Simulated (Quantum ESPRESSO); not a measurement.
# OsCl4: parallel moments in the primitive cell

Does OsCl4 keep a moment from a parallel start?

Calculated with Quantum ESPRESSO 7.5; PBE; plane waves with GBRV 1.5 PBE potentials, no spin-orbit coupling.

**1. The starting structure**

The structure is orthorhombic, space group Cmmm (No. 65). The conventional cell has a = 7.929 Å, b = 8.326 Å, c = 3.560 Å, α = 90.00°, β = 90.00°, γ = 90.00°. Nearest to Os lie 6 Cl at 2.26 to 2.38 Å. Nearest to Cl lie 2 Os at 2.38 Å. Nearest to Cl lie 1 Os at 2.26 Å. Farther neighbours and most contacts between anions are not listed.

The cell comes from the Crystallography Open Database.

**2. Run 1 (ferro +)**

The signs are those of the starting moments on the seeded atoms, the atoms that are given a moment.

ASE passes magmoms on as starting_magnetization. pw.x reads values of 1 or more as Bohr magnetons; where all are smaller, it reads them as fractions of the valence charge.

The input, pw.py:

```python
from ase import Atoms
from ase.calculators.espresso import Espresso, EspressoProfile

atoms = Atoms(['Os', 'Cl', 'Cl', 'Cl', 'Cl'],
    cell=[[3.9645, -4.163, 0.0],
         [3.9645, 4.163, 0.0],
         [0.0, 0.0, 3.56]],
    scaled_positions=[[0.0, 0.0, 0.0],
         [0.8106, 0.1894, 0.5],
         [0.1894, 0.8106, 0.5],
         [0.2852, 0.2852, 0.0],
         [0.7148, 0.7148, 0.0]],
    pbc=True,
    magmoms=[2.0, 0.0, 0.0, 0.0, 0.0])
input_data = {
    'control': {'calculation': 'scf', 'prefix': 'pwscf', 'outdir': './tmp', 'disk_io': 'nowf'},
    'system': {'ecutwfc': 40.0, 'ecutrho': 280.0, 'nbnd': 32, 'occupations': 'smearing', 'smearing': 'fd', 'degauss': 0.00734986, 'nspin': 2},
    'electrons': {'conv_thr': 1e-08, 'electron_maxstep': 150, 'mixing_beta': 0.3},
}
atoms.calc = Espresso(
    profile=EspressoProfile(command='mpirun -n 2 pw.x -nk 2', pseudo_dir='pseudo'),
    pseudopotentials={'Cl': 'cl_pbe_v1.4.uspp.F.UPF', 'Os': 'os_pbe_v1.2.uspp.F.UPF'},
    input_data=input_data,
    kpts=(6, 6, 6),
    koffset=(0, 0, 0))
atoms.get_potential_energy()
energy = atoms.calc.results['free_energy']
print(f'free energy: {energy:.6f} eV')
print('site moments (muB):', atoms.get_magnetic_moments().round(3))
```

The input, espresso.pwi:

```
&CONTROL
   calculation      = 'scf'
   outdir           = './tmp'
   prefix           = 'pwscf'
   disk_io          = 'nowf'
   pseudo_dir       = 'pseudo'
/
&SYSTEM
   nbnd             = 32
   ecutwfc          = 40.0
   ecutrho          = 280.0
   occupations      = 'smearing'
   degauss          = 0.00734986
   smearing         = 'fd'
   nspin            = 2
   starting_magnetization(1) = 2.0
   starting_magnetization(2) = 0.0
   ntyp             = 2
   nat              = 5
   ibrav            = 0
/
&ELECTRONS
   electron_maxstep = 150
   conv_thr         = 1e-08
   mixing_beta      = 0.3
/
&IONS
/
&CELL
/
&FCP
/
&RISM
/
ATOMIC_SPECIES
Os  190.23 os_pbe_v1.2.uspp.F.UPF
Cl  35.45 cl_pbe_v1.4.uspp.F.UPF

K_POINTS automatic
6 6 6  0 0 0

CELL_PARAMETERS angstrom
3.96450000000000 -4.16300000000000 0.00000000000000
3.96450000000000 4.16300000000000 0.00000000000000
0.00000000000000 0.00000000000000 3.56000000000000

ATOMIC_POSITIONS angstrom
Os  0.0000000000 0.0000000000 0.0000000000  
Cl  3.9645000000 -2.5860556000 1.7800000000  
Cl  3.9645000000 2.5860556000 1.7800000000  
Cl  2.2613508000 0.0000000000 0.0000000000  
Cl  5.6676492000 0.0000000000 0.0000000000
```

On the command line:

```
> OMP_NUM_THREADS=1 python3 pw.py > pw.log
```

The log of the run:

```text
free energy: -4515.496029 eV
site moments (muB): [0.964 0.031 0.031 0.18  0.18 ]

--- espresso.pwo ---
Program PWSCF v.7.5 starts

Warning: card &CELL ignored
Warning: card &FCP ignored
Warning: card &RISM ignored

     Message from routine setup:
     using ibrav=0 with symmetry is DISCOURAGED, use correct ibrav instead

     K-points division:     npool     =       2
     Subspace diagonalization in iterative solution of the eigenvalue problem:

     G-vector sticks info
     --------------------
     sticks:   dense  smooth     PW     G-vecs:    dense   smooth      PW
     Sum        2607    1493    457                62569    27115    4499

     Using Slab Decomposition

     bravais-lattice index     =            0
     lattice parameter (alat)  =      10.8635  a.u.
     unit-cell volume          =     792.9968 (a.u.)^3
     number of atoms/cell      =            5
     number of atomic types    =            2
     number of electrons       =        44.00
     number of Kohn-Sham states=           32
     kinetic-energy cutoff     =      40.0000  Ry
     charge density cutoff     =     280.0000  Ry
     scf convergence threshold =      1.0E-08
     mixing beta               =       0.3000
     number of iterations used =            8  plain     mixing
     Exchange-correlation=  SLA  PW   PBX  PBC
                           (   1   4   3   4   0   0   0)

     celldm(1)=  10.863514  celldm(2)=   0.000000  celldm(3)=   0.000000
     celldm(4)=   0.000000  celldm(5)=   0.000000  celldm(6)=   0.000000

     crystal axes: (cart. coord. in units of alat)
               a(1) = (   0.689631  -0.724161   0.000000 )
               a(2) = (   0.689631   0.724161   0.000000 )
               a(3) = (   0.000000   0.000000   0.619268 )

     reciprocal axes: (cart. coord. in units 2 pi/alat)
               b(1) = (  0.725025 -0.690454  0.000000 )
               b(2) = (  0.725025  0.690454 -0.000000 )
               b(3) = ( -0.000000  0.000000  1.614810 )

     PseudoPot. # 1 for Os read from file:
     os_pbe_v1.2.uspp.F.UPF
     Pseudo is Ultrasoft + core correction, Zval = 16.0
     Generated by new atomic code, or converted to UPF format
     Using radial grid of  983 points,  8 beta functions with:
                l(1) =   0
                l(2) =   0
                l(3) =   1
                l(4) =   1
                l(5) =   2
                l(6) =   2
                l(7) =   3
                l(8) =   3
     Q(r) pseudized with  8 coefficients,  rinner =    1.150   1.150   1.150
                                                       1.150   1.150   1.150
                                                       1.150

     PseudoPot. # 2 for Cl read from file:
     cl_pbe_v1.4.uspp.F.UPF
     Pseudo is Ultrasoft + core correction, Zval =  7.0
     Generated by new atomic code, or converted to UPF format
     Using radial grid of  909 points,  6 beta functions with:
                l(1) =   0
                l(2) =   0
                l(3) =   1
                l(4) =   1
                l(5) =   2
                l(6) =   2
     Q(r) pseudized with  8 coefficients,  rinner =    1.300   1.300   1.300
                                                       1.300   1.300

     atomic species   valence    mass     pseudopotential
     Os               16.00   190.23000     Os( 1.00)
     Cl                7.00    35.45000     Cl( 1.00)

     Starting magnetic structure
     atomic species   magnetization
     Os              0.125
     Cl              0.000

      8 Sym. Ops., with inversion, found

   Cartesian axes

     site n.     atom                  positions (alat units)
         1        Os     tau(   1) = (   0.0000000   0.0000000   0.0000000  )
         2        Cl     tau(   2) = (   0.6896313  -0.4498486   0.3096339  )
         3        Cl     tau(   3) = (   0.6896313   0.4498486   0.3096339  )
         4        Cl     tau(   4) = (   0.3933657   0.0000000   0.0000000  )
         5        Cl     tau(   5) = (   0.9858969   0.0000000   0.0000000  )

     number of k points=    52  Fermi-Dirac smearing, width (Ry)=  0.0073
                       cart. coord. in units 2pi/alat
        k(    1) = (   0.0000000   0.0000000   0.0000000), wk =   0.0046296
        k(    2) = (   0.0000000   0.0000000   0.2691350), wk =   0.0092593
        k(    3) = (   0.0000000   0.0000000   0.5382701), wk =   0.0092593
        k(    4) = (   0.0000000   0.0000000  -0.8074051), wk =   0.0046296
        k(    5) = (   0.1208375   0.1150757   0.0000000), wk =   0.0185185
        [... 47 further k-points ...]

     Dense  grid:    62569 G-vectors     FFT dimensions: (  60,  60,  36)

     Smooth grid:    27115 G-vectors     FFT dimensions: (  45,  45,  27)

     Check: negative core charge=   -0.000001
     Generating pointlists ...
     new r_m :   0.1623 (alat units)  1.7628 (a.u.) for type    1
     new r_m :   0.1623 (alat units)  1.7628 (a.u.) for type    2

     Initial potential from superposition of free atoms

     starting charge      43.4999, renormalised to      44.0000

     negative rho (up, down):  9.867E-02 8.357E-02
     Starting wfcs are   29 randomized atomic wfcs +    3 random wfcs

     Self-consistent Calculation

     iteration #  1     ecut=    40.00 Ry     beta= 0.30
     Davidson diagonalization with overlap
     ethr =  1.00E-02,  avg # of iterations =  6.5

     Threshold (ethr) on eigenvalues was too large:
     Diagonalizing with lowered threshold

     Davidson diagonalization with overlap
     ethr =  2.61E-04,  avg # of iterations =  5.5

     negative rho (up, down):  9.375E-02 8.821E-02

     total energy              =    -331.85850828 Ry
     estimated scf accuracy    <       0.12086139 Ry

     total magnetization       =     1.73 Bohr mag/cell
     absolute magnetization    =     1.81 Bohr mag/cell

     iteration #  2     ecut=    40.00 Ry     beta= 0.30
     Davidson diagonalization with overlap
     ethr =  2.75E-04,  avg # of iterations =  2.0

     negative rho (up, down):  9.055E-02 8.994E-02

     total energy              =    -331.86959319 Ry
     estimated scf accuracy    <       0.05111545 Ry

     total magnetization       =     1.65 Bohr mag/cell
     absolute magnetization    =     1.75 Bohr mag/cell

     iteration #  3     ecut=    40.00 Ry     beta= 0.30
     Davidson diagonalization with overlap
     ethr =  1.16E-04,  avg # of iterations =  2.3

     negative rho (up, down):  8.499E-02 9.424E-02

     total energy              =    -331.87862573 Ry
     estimated scf accuracy    <       0.01885547 Ry

     total magnetization       =     1.75 Bohr mag/cell
     absolute magnetization    =     1.84 Bohr mag/cell

     [... further iterations left out ...]

     iteration #  9     ecut=    40.00 Ry     beta= 0.30
     Davidson diagonalization with overlap
     ethr =  6.84E-09,  avg # of iterations =  3.5

     negative rho (up, down):  7.964E-02 9.885E-02

     total energy              =    -331.88286532 Ry
     estimated scf accuracy    <       0.00000035 Ry

     total magnetization       =     1.90 Bohr mag/cell
     absolute magnetization    =     2.01 Bohr mag/cell

     iteration # 10     ecut=    40.00 Ry     beta= 0.30
     Davidson diagonalization with overlap
     ethr =  7.87E-10,  avg # of iterations =  4.1

     negative rho (up, down):  7.962E-02 9.886E-02

     total energy              =    -331.88286561 Ry
     estimated scf accuracy    <       0.00000011 Ry

     total magnetization       =     1.91 Bohr mag/cell
     absolute magnetization    =     2.01 Bohr mag/cell

     iteration # 11     ecut=    40.00 Ry     beta= 0.30
     Davidson diagonalization with overlap
     ethr =  2.43E-10,  avg # of iterations =  2.1

     negative rho (up, down):  7.961E-02 9.886E-02

     total energy              =    -331.88286569 Ry
     estimated scf accuracy    <       0.00000001 Ry

     total magnetization       =     1.91 Bohr mag/cell
     absolute magnetization    =     2.01 Bohr mag/cell

     iteration # 12     ecut=    40.00 Ry     beta= 0.30
     Davidson diagonalization with overlap
     ethr =  2.36E-11,  avg # of iterations =  2.6

     negative rho (up, down):  7.961E-02 9.887E-02

     Magnetic moment per site  (integrated on atomic sphere of radius R)
     atom   1 (R=0.162)  charge= 11.8897  magn=  0.9643
     atom   2 (R=0.162)  charge=  4.8388  magn=  0.0309
     atom   3 (R=0.162)  charge=  4.8388  magn=  0.0309
     atom   4 (R=0.162)  charge=  4.8369  magn=  0.1801
     atom   5 (R=0.162)  charge=  4.8369  magn=  0.1801

     End of self-consistent calculation

     Number of k-points >= 100: set verbosity='high' to print the bands.

     the Fermi energy is     5.3166 ev

!    total energy              =    -331.88286572 Ry
     estimated scf accuracy    <          4.8E-09 Ry
     smearing contrib. (-TS)   =      -0.00326230 Ry
     internal energy E=F+TS    =    -331.87960341 Ry

     The total energy is F=E-TS. E is the sum of the following terms:
     one-electron contribution =    -170.98250512 Ry
     hartree contribution      =      98.93788149 Ry
     xc contribution           =     -75.07393850 Ry
     ewald contribution        =    -184.76104128 Ry

     total magnetization       =     1.91 Bohr mag/cell
     absolute magnetization    =     2.01 Bohr mag/cell

     convergence has been achieved in  12 iterations

=------------------------------------------------------------------------------=
   JOB DONE.
=------------------------------------------------------------------------------=
```

The job ended after 2 min (2 MPI ranks of Arm Neoverse V2, shared host; peak memory 0.98 GiB).

Spin moment in the atom's sphere by atom:

```csv
atom,spin moment in the atom's sphere (μB)
Os1,0.964
Cl2,0.031
Cl3,0.031
Cl4,0.180
Cl5,0.180
```

Read from the output:

| Item | Value |
| --- | --- |
| smearing term TS | 0.04439 eV |
| magnetization | 1.906 μB |
| absolute magnetization | 2.012 μB |
| final state | ferromagnetic |

(Continued in part 2 of 2.)

[Logs and program files are shortened in this print: banners, set-up blocks, solver, clock and traceback lines can be left out without a mark of their own.]

[Logs are printed without paths, hosts, clocks, repeated set-up lines and the standing remarks that a program may print on its own settings, such as how far it seeks lower states.]

[Hosts, paths, dates, database ids (printed as entryN), source tags and the programs' standing remarks are cut or masked in the printed files.]

[Where a cell is said to come from a database of computed structures, the database is the Materials Project.]
